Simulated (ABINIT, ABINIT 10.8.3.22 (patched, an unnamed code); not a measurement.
**A GW run on AlAs (F-43m) in ABINIT, with inputs changed**

Aim: change inputs of a GW run on AlAs (F-43m) and see what moves.

Program: ABINIT 10.8.3.22 (patched build). Level of theory: LDA and many-body steps on it, plane waves. Results are calculated unless marked as measured.

## 1. The structure

Symmetry: F-43m, No. 216, cubic system. The conventional cell has a = 5.661 Å, b = 5.661 Å, c = 5.661 Å, α = 90.00°, β = 90.00°, γ = 90.00°. Al has 4 As at 2.45 Å nearest. Nearest to As lie 4 Al at 2.45 Å. Farther neighbours are not listed.

The cell and positions come from the Crystallography Open Database and are kept as given unless a step says otherwise.

## 2. Screening, 4×4×4 mesh, 39 bands, screening to 114.3 eV

This step: ABINIT 10.8.3.22 (patched build); RPA screening on LDA, plane waves, norm-conserving pseudopotentials.

The RPA dielectric matrix is built and inverted for each q.

run.abi reads:

```
acell 3*1.0 Angstrom
rprim 
  -0.000000000000 2.830400000000 2.830400000000
  2.830400000000 0.000000000000 2.830400000000
  2.830400000000 2.830400000000 0.000000000000
ntypat 2
znucl 13 33
natom 2
typat 1 2
xred 
  0.000000000000 0.000000000000 0.000000000000
  0.250000000000 0.250000000000 0.250000000000
pp_dirpath "pseudos"
pseudos "Al.upf, As.upf"
ecut 34
ngkpt 4 4 4
nshiftk 1
shiftk 0 0 0
kptopt 1
chksymbreak 0
istwfk *1
occopt 1
irdwfk 1
optdriver 3
nband 39
ecuteps 4.2
inclvkb 2
awtr 1
symchi 1
indata_prefix "in"
outdata_prefix "out"
tmpdata_prefix "tmp"
```

Run with:

```bash
$ abinit run.abi > log
```

What it wrote:

```text
.Version 10.8.3.22 of ABINIT. v10.8.2 released Aug 2026.

 Symmetries : space group F-4 3 m (#216); Bravais cF (face-center cubic)
[... echo of the input left out ...]
== DATASET  1 ==================================================================
-   mpi_nproc: 1, omp_nthreads: -1 (-1 if OMP is not activated)

--- !DatasetInfo
iteration_state: {dtset: 1, }
dimensions: {natom: 2, nkpt: 8, mband: 39, nsppol: 1, nspinor: 1, nspden: 1, mpw: 2914, }
cutoff_energies: {ecut:  34.0, pawecutdg:  -1.0, }
electrons: {nelect:   1.80000000E+01, charge:   0.00000000E+00, occopt:   1.00000000E+00, tsmear:   1.00000000E-02, }

 SCREENING: Calculation of the susceptibility and dielectric matrices

 Based on a program developped by R.W. Godby, V. Olevano, G. Onida, and L. Reining.
 Incorporated in ABINIT by V. Olevano, G.-M. Rignanese, and M. Torrent.
.Using double precision arithmetic ; gwpc =  8

[... cell and pseudopotentials left out ...]
--------------------------------------------------------------------------------

 ==== K-mesh for the wavefunctions ====
 Number of points in the irreducible wedge :     8
[... list of points left out ...]
 Together with 24 symmetry operations and time-reversal symmetry
 yields    64 points in the full Brillouin Zone.

 ==== Q-mesh for the screening function ====
 Number of points in the irreducible wedge :     8
[... list of points left out ...]
 Together with 24 symmetry operations and time-reversal symmetry
 yields    64 points in the full Brillouin Zone.

 setmesh: FFT mesh size selected  =    27x   27x   27
          total number of points  =        19683

 vcoul_init : cutoff-mode = AUXILIARY_FUNCTION
 q-points for optical limit:   1
     1)      0.000010    0.000020    0.000030

- screening: taking advantage of time-reversal symmetry
- Maximum band index for partially occupied states nbvw = 9
- Remaining bands to be divided among processors   nbcw = 30
- Number of bands treated by each node ~30

 Number of electrons calculated from density =   18.0000; Expected =   18.0000
 average of density, n =  0.058817
 r_s =    1.5952
 omega_plasma =   23.3941 [eV]

 calculating chi0 at frequencies [eV] :
  1    0.000000E+00    0.000000E+00
  2    0.000000E+00    2.339413E+01

--------------------------------------------------------------------------------
  q-point number  1        q = ( 0.000000, 0.000000, 0.000000) [r.l.u.]
--------------------------------------------------------------------------------
[... chi0 elements left out ...]
 For q-point:  0.000010 0.000020 0.000030
  dielectric constant =  15.6257
  dielectric constant without local fields =  17.5351

  Average fulfillment of the sum rule on Im[epsilon] for q-point    1 :     37.81  [%]
[... wings left out ...]
  q-point number  2        q = ( 0.250000, 0.000000, 0.000000) [r.l.u.]
--------------------------------------------------------------------------------
[... chi0 elements left out ...]
  Average fulfillment of the sum rule on Im[epsilon] for q-point    2 :     48.57  [%]

 [... 6 further q-points ...]
```

The job ended after 16 s (1 MPI rank of Intel Xeon Platinum 8375C at 2.90GHz (Ice Lake), shared host; peak memory 0.18 GiB).

Numbers from this step:

- ε∞ with local fields, on this mesh, along the program's q direction: 15.63
- the same without local fields: 17.54
- plasma frequency: 23.39 eV
- plane waves in the screening matrix: 137

Local fields lower ε∞ by 11 %. On a Γ-centred mesh this coarse the value itself is usually too large, while a short band sum pulls it down.

## 3. Base

The self-energy is evaluated for the states that the input lists, and the levels follow from it, in one-shot runs by the linearised quasiparticle equation.

This step: G0W0 on LDA, plane waves, norm-conserving pseudopotentials.

run.abi: that of step 2 with these lines changed.

```diff
@@ -23,8 +23,17 @@
 irdwfk 1
-optdriver 3
+optdriver 4
 nband 39
+gwcalctyp 0
+ecutsigx 34
+symsigma 1
+nkptgw 2
+kptgw 
+  0.0000000000 0.0000000000 0.0000000000
+  0.5000000000 0.5000000000 0.0000000000
+bdgw 
+  7 13
+  8 11
 ecuteps 4.2
-inclvkb 2
-awtr 1
-symchi 1
+irdscr 1
+ppmodel 1
 indata_prefix "in"
```

Run with:

```bash
$ abinit run.abi > log
```

What it wrote:

```text
.Version 10.8.3.22 of ABINIT. v10.8.2 released Aug 2026.

 Symmetries : space group F-4 3 m (#216); Bravais cF (face-center cubic)
[... echo of the input left out ...]
== DATASET  1 ==================================================================
-   mpi_nproc: 1, omp_nthreads: -1 (-1 if OMP is not activated)

--- !DatasetInfo
iteration_state: {dtset: 1, }
dimensions: {natom: 2, nkpt: 8, mband: 39, nsppol: 1, nspinor: 1, nspden: 1, mpw: 2914, }
cutoff_energies: {ecut:  34.0, pawecutdg:  -1.0, }
electrons: {nelect:   1.80000000E+01, charge:   0.00000000E+00, occopt:   1.00000000E+00, tsmear:   1.00000000E-02, }

 SIGMA: Calculation of the GW corrections

 Based on a program developped by R.W. Godby, V. Olevano, G. Onida, and L. Reining.
 Incorporated in ABINIT by V. Olevano, G.-M. Rignanese, and M. Torrent.
.Using double precision arithmetic ; gwpc =  8

[... cell and pseudopotentials left out ...]
--------------------------------------------------------------------------------

 ==== K-mesh for the wavefunctions ====
 Number of points in the irreducible wedge :     8
[... list of points left out ...]
 Together with 24 symmetry operations and time-reversal symmetry
 yields    64 points in the full Brillouin Zone.

 ==== Q-mesh for screening function ====
 Number of points in the irreducible wedge :     8
[... list of points left out ...]
 Together with 24 symmetry operations and time-reversal symmetry
 yields    64 points in the full Brillouin Zone.

 vcoul_init : cutoff-mode = AUXILIARY_FUNCTION
 q-points for optical limit:   1
     1)      0.000010    0.000020    0.000030
 setmesh: FFT mesh size selected  =    40x   40x   40
          total number of points  =        64000

 Number of electrons calculated from density =   18.0000; Expected =   18.0000
 average of density, n =  0.058817
 r_s =    1.5952
 omega_plasma =   23.3941 [eV]

 === KS Band Gaps ===
  >>>> For spin  1
   Minimum direct gap =   1.8347 [eV], located at k-point      :   0.0000  0.0000  0.0000
   Fundamental gap    =   1.3509 [eV], Top of valence bands at :   0.0000  0.0000  0.0000
                                       Bottom of conduction at :   0.5000  0.5000  0.0000
 SIGMA fundamental parameters:
 PLASMON POLE MODEL  1
 number of plane-waves for SigmaX                 2891
 number of plane-waves for SigmaC and W            137
 number of plane-waves for wavefunctions          2891
 number of bands                                    39
 number of independent spin polarizations            1
 number of spinorial components                      1
 number of k-points in IBZ                           8
 number of q-points in IBZ                           8
 number of symmetry operations                      24
 number of k-points in BZ                           64
 number of q-points in BZ                           64
 number of frequencies for dSigma/dE                 9
 frequency step for dSigma/dE [eV]                0.25
 number of omega for Sigma on real axis              0
 max omega for Sigma on real axis  [eV]           0.00
 zcut for avoiding poles [eV]                     0.10

 EPSILON^-1 parameters (SCR file):
 dimension of the eps^-1 matrix on file            137
 dimension of the eps^-1 matrix used               137
 number of plane-waves for wavefunctions          2891
 number of bands                                    39
 number of q-points in IBZ                           8
 number of frequencies                               2
 number of real frequencies                          1
 number of imag frequencies                          1

 matrix elements of self-energy operator (all in [eV])

 Perturbative Calculation

--- !SelfEnergy_ee
iteration_state: {dtset: 1, }
kpoint     : [   0.000,    0.000,    0.000, ]
spin       : 1
KS_gap     :    1.835
QP_gap     :    2.882
Delta_QP_KS:    1.048
data: !SigmaeeData |
     Band     E0 <VxcDFT>   SigX SigC(E0)      Z dSigC/dE  Sig(E)    E-E0       E
        7   3.709 -12.770 -15.317   1.955   0.785  -0.274 -13.235  -0.464   3.244
        8   3.709 -12.770 -15.317   1.955   0.785  -0.274 -13.235  -0.464   3.244
        9   3.709 -12.770 -15.317   1.955   0.785  -0.274 -13.235  -0.464   3.244
       10   5.544 -11.842  -7.656  -3.450   0.792  -0.263 -11.259   0.583   6.127
       11   7.973  -9.499  -4.835  -3.984   0.785  -0.274  -8.965   0.534   8.507
       12   7.973  -9.499  -4.835  -3.984   0.785  -0.274  -8.965   0.534   8.507
       13   7.973  -9.499  -4.835  -3.984   0.785  -0.274  -8.965   0.534   8.507

--- !SelfEnergy_ee
iteration_state: {dtset: 1, }
kpoint     : [   0.500,    0.500,    0.000, ]
spin       : 1
KS_gap     :    3.523
QP_gap     :    4.501
Delta_QP_KS:    0.978
data: !SigmaeeData |
     Band     E0 <VxcDFT>   SigX SigC(E0)      Z dSigC/dE  Sig(E)    E-E0       E
        8   1.536 -11.442 -14.619   2.413   0.770  -0.298 -12.031  -0.589   0.947
        9   1.536 -11.442 -14.619   2.413   0.770  -0.298 -12.031  -0.589   0.947
       10   5.060  -8.534  -4.576  -3.472   0.801  -0.248  -8.145   0.389   5.449
       11   5.922  -9.156  -5.076  -3.452   0.798  -0.252  -8.655   0.501   6.423

== END DATASET(S) ==============================================================
================================================================================

 -outvars: echo values of variables after computation  --------
           etotal      0.0000000000E+00
            nband          39
             nkpt           8
          spgroup         216
 [... the other variables as echoed above ...]

 Calculation completed.
```

Run time: 6.8 s. Hardware: 1 MPI rank; peak memory 0.18 GiB.

Numbers from this step:

| Quantity | Value |
| --- | --- |
| G0W0 gap on the points computed | 2.205 eV |
| starting gap on the mesh | 1.351 eV |
| k of the valence top | 0, 0, 0 |
| k of the conduction bottom | 0.5, 0.5, 0 |
| Z at the valence top | 0.785 |
| Z at the conduction bottom | 0.801 |
| least direct G0W0 gap on the computed points | 2.883 eV |

The gap on the mesh goes from 1.35 eV to 2.20 eV, a correction of +0.85 eV.

(Continued in part 2 of 2.)

[Paths, hosts, dates, memory and timing lines, banners, echoed tables and standing remarks are left out of the program output.]

[Logs are printed without paths, hosts, clocks, repeated set-up lines and the standing remarks that a program may print on its own settings, such as how far it seeks lower states.]

[Runs of the session that timed out or met a known fault of the program may be left out.]

[Hosts, paths, dates, database ids (printed as entryN), source tags and the programs' standing remarks are cut or masked in the printed files.]

[G0W0 gaps are taken among the corrected bands and points alone; a level outside them can change the order at an edge.]

[Where the unnamed code stands beside ABINIT at settings called matched, ABINIT's density can come from a denser mesh and the files from another edition; pairs whose starting gaps differed by over 0.03 eV were left out, so agreement reads better than it is.]
